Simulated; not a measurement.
# Bands by layer and vacuum level of monolayer T-CdI2, part 4 of 4

Aim: the bands that angle-resolved photoemission would see on monolayer T-CdI2, and the vacuum level.

DFT, PBEsol, plane-wave PAW, default files, scalar-relativistic (the session's first sound run).

So far, gap on the k-mesh (eV): step 2 (relaxation, PBEsol) 2.57; step 3 (layer-resolved bands, DOS and potential, PBEsol) 2.57; step 4 (with spin–orbit coupling, PBEsol spin-orbit) 2.30.

## Step 5: Before relaxation (continued)

From the valence-band maximum. The planar mean, electrostatic potential by z:

z (Å), planar mean, electrostatic potential (eV) and a bar from the least value:
```
      0.0       6.47 ##############################
      0.5       6.47 ##############################
      1.0       6.47 ##############################
      1.5       6.47 ##############################
      2.0       6.47 ##############################
      2.5       6.47 ##############################
      3.0       6.47 ##############################
      3.5       6.47 ##############################
      4.0       6.47 ##############################
      4.5       6.46 ##############################
      5.0       6.44 ##############################
      5.5       6.34 ##############################
      6.0       5.88 ############################
      6.5       3.86 ####################
      7.0       0.61 ########
      7.5       0.58 ########
      8.0      -0.61 ####
      8.5      -0.57 ####
      9.0      -1.69 
      9.5      -1.53 #
     10.0      -0.55 ####
     10.5      -0.52 ####
     11.0       0.60 ########
     11.5       0.72 #########
     12.0       4.23 ######################
     12.5       5.98 ############################
     13.0       6.36 ##############################
     13.5       6.45 ##############################
     14.0       6.47 ##############################
     14.5       6.47 ##############################
     15.0       6.47 ##############################
     15.5       6.47 ##############################
     16.0       6.47 ##############################
     16.5       6.47 ##############################
     17.0       6.47 ##############################
     17.5       6.47 ##############################
     18.0       6.47 ##############################
```

Spectra as before, but with a recipe of its own (widths, and in some runs the light), which changes peak heights and what is resolved: Gaussian 0.1 eV, Lorentzian 0.1 eV plus 0.08 times the binding energy, unpolarised light, analyser at 60°, emission 0° from the normal, Fermi edge at 300 K; some photon energies differ too.

The two runs compared:

```tsv
quantity	this run	base run	difference
ionisation potential, upper face (eV)	6.4718	6.4932	-0.0214
upper vacuum level less the lowest empty level (Kohn–Sham affinity) (eV)	4.0384	3.9204	0.118
gap on the k-mesh (eV)	2.4334	2.5728	-0.139
```

The two runs differ clearly in the gap on the k-mesh: 2.43 eV against 2.57 eV.

## Step 6: Spin texture

This step: DFT, PBEsol, plane-wave PAW, default files, with spin-orbit coupling.

Spinor states on a small grid round the zone centre. With an inversion centre and no moments every level is a pair of opposite spins, so no net spin is expected.

input.yaml

```yaml
crystal:
  lattice:
    - [4.3463284613, 3.0e-10, 0.0]
    - [-2.1731642309, 3.7640308606, 0.0]
    - [0.0, 0.0, 18.4438929012]
  atoms:
    - { symbol: I, position: [0.3333333333, 0.6666666667, 0.5890638385] }
    - { symbol: Cd, position: [0.0, 0.0, 0.4999910077] }
    - { symbol: I, position: [0.6666666667, 0.3333333333, 0.4109258108] }
kpoints:
  mp_grid: { grid: [6, 6, 1] }
  band_path:
    path:
      - [-0.2766959, -0.1012777, 0.0]
      - [-0.2075219, -0.1358647, 0.0]
      - [-0.1383479, -0.1704517, 0.0]
      - [-0.069174, -0.2050387, 0.0]
      - [0.0, -0.2396256, 0.0]
      - [0.069174, -0.2742126, 0.0]
      # [... 73 more points ...]
      - [0.2075219, 0.1358647, 0.0]
      - [0.2766959, 0.1012777, 0.0]
    npoints: 1
scf:
  occupations: { method: fermi_dirac, width: 0.02 }
  n_extra_bands: 16
hamiltonian:
  xc: pbesol
  pseudopotentials: { kind: paw_fr }
output:
  forces: true
  write_potential: true
  volumetric_format: []
  fatbands: true
magnetization:
  noncollinear: true
  spin_orbit: true
```

Command:

```bash
dft run input.yaml --threads 2 --pin off --max-ram 4096MiB --backend cpu --events-out ev --progress --plain --runs-dir out
```

Numbers of over 12 decimals in the logs are rounded to 6 here.

Log:

```text
[...]
Crystal: 3 atoms, lattice volume = 301.737 Å³
Basis set: ecut = 420 eV, 5935 PW (Γ), exchange–correlation on 60×60×250 points (8 copies of the dense FFT grid, shifted against one another)
Bands: 70, of which v1, the nominal top of the filled ones, is band 54 counted from 1 (53 counted from 0)
Symmetry: 12 space group operations + 12 with time reversal
[...]
k-points: 7 of 36
Projection manifold: j_resolved (fully-relativistic pseudo-atomic orbitals)
[...]
SCF iter   8: F=-23058.864521 eV  HF=-23058.864521 eV  |F-HF|=6.75e-9  |Δ(HF+E_count)|=   1.14e-7  Δρ=1.22e-6  dr2=4.01e-9  dr2_m=0.00e0 (ungated)  ethr=1.85e-10  |M|=0.00e0 ∫|m|=0.00e0 μB  |m|>n=0.0e0 m-floor=0.0e0 τ_xc=0.0e0  ⟨swp⟩=18.1  Hψ=1992  notcnv=0
SCF 1 converged in 8 iterations: F = -23058.864521 eV  dr2 = 4.01e-9
[...]
SCF converged after 8 iterations
Magnetization: |M| = 0.0000 μB,  M = (+0.0000, +0.0000, +0.0000) μB
Absolute magnetization: 0.0000 μB (∫|m|)
  site 0: m = (+0.0000, +0.0000, +0.0000) μB, |m| = 0.0000 μB  (R = 1.24 Å)
  site 1: m = (+0.0000, +0.0000, +0.0000) μB, |m| = 0.0000 μB  (R = 1.24 Å)
  site 2: m = (+0.0000, +0.0000, +0.0000) μB, |m| = 0.0000 μB  (R = 1.24 Å)
Free energy (F): -23058.864521 eV
[...]
Internal energy: -23058.864521 eV  (E = F + TS)
E sigma→0 (E₀):  -23058.864521 eV
Fermi energy:    -0.634757 eV
[...]
--- Forces (eV/Å), atoms counted from 1 ---
  atom   1  I      0.00000000     0.00000000     0.02791089
  atom   2  Cd     0.00000000    -0.00000000     0.00000000
  atom   3  I      0.00000000     0.00000000    -0.02791089
  max |Σ_I F_I| component: 1.04e-17 eV/Å
--- Band table (eV; the first three rows and the last of 7) ---
  k-point 0: bands = [... 50 lower, -2.0304, -2.0304, -1.7719, -1.7719, 0.7561, 0.7561, 2.2830, 2.2830, ... 12 higher]
  k-point 1: bands = [... 50 lower, -2.3796, -2.3796, -1.9248, -1.9248, 1.2472, 1.2472, 2.9402, 2.9402, ... 12 higher]
  k-point 2: bands = [... 50 lower, -2.5710, -2.5710, -1.9299, -1.9299, 0.8720, 0.8720, 3.1528, 3.1528, ... 12 higher]
  k-point 6: bands = [... 50 lower, -2.5119, -2.5119, -2.3307, -2.3307, 1.2435, 1.2435, 4.3464, 4.3464, ... 12 higher]
```

Wall time 3.5 min (2 threads of Arm Neoverse V2, shared host); peak memory 1.9 GiB; 7 min of CPU time.

Numbers from this step:

```
free energy                                                         : -23058.8645 eV
Fermi energy                                                        : -0.6348 eV
symmetry operations                                                 : 12
gap on the k-mesh                                                   : 2.296 eV
ionisation potential, upper face                                    : 6.181 eV
upper vacuum level less the lowest empty level (Kohn–Sham affinity) : 3.885 eV
ionisation potential, lower face                                    : 6.181 eV
```

The spin that the program lists for each member of a degenerate pair is arbitrary, and the pair's sum vanishes, so no texture is drawn.

## Step 7: Outcome

```
ionisation potential          : 6.49 eV
electron affinity (Kohn–Sham) : 3.92 eV
```

What this shows: The valence top of monolayer T-CdI2 lies 6.49 eV below the vacuum and the lowest empty level 3.92 eV without spin–orbit coupling (6.18 and 3.88 eV with it). The gap on the path is indirect, from a point between Γ and M to M; with spin–orbit coupling it is indirect, from Γ to M, 2.30 eV. At 1486.7 eV the valence spectrum has its highest listed peaks within 13 eV at 0.4 eV (I 5p) and 7.2 eV (Cd 4d). The shell named is the one with most of the intensity, cross sections included, not always the one with most states there. In the main run, from 1486.7 eV towards hard X-rays the I 5s share grows by 22 points, as its cross section falls more slowly with photon energy than those of the shells it gains on. With spin-orbit coupling on, the ionisation potential moves from 6.49 to 6.18 eV. With the starting positions, the ionisation potential moves from 6.49 to 6.47 eV. The structure comes from a computed Materials Project entry, not from a measurement. The in-plane lattice is the parent's, not this functional's own, and band edges are sensitive to such strain. Semilocal functionals put filled localised shells such as Cd 4d too near the top of the filled states. The affinity uses the Kohn–Sham gap, which is too small, so the true affinity is lower and the true ionisation potential usually higher.

[Logs are printed without paths, hosts, clocks, repeated set-up lines and the standing remarks that a program may print on its own settings, such as how far it seeks lower states.]

[Hosts, paths, dates, database ids (printed as entryN), source tags and the programs' standing remarks are cut or masked in the printed files.]

[Maps of the electrostatic potential energy from the program leave out the sawtooth potential of an applied field or a dipole correction, so their vacuum need not be flat; work functions include it.]
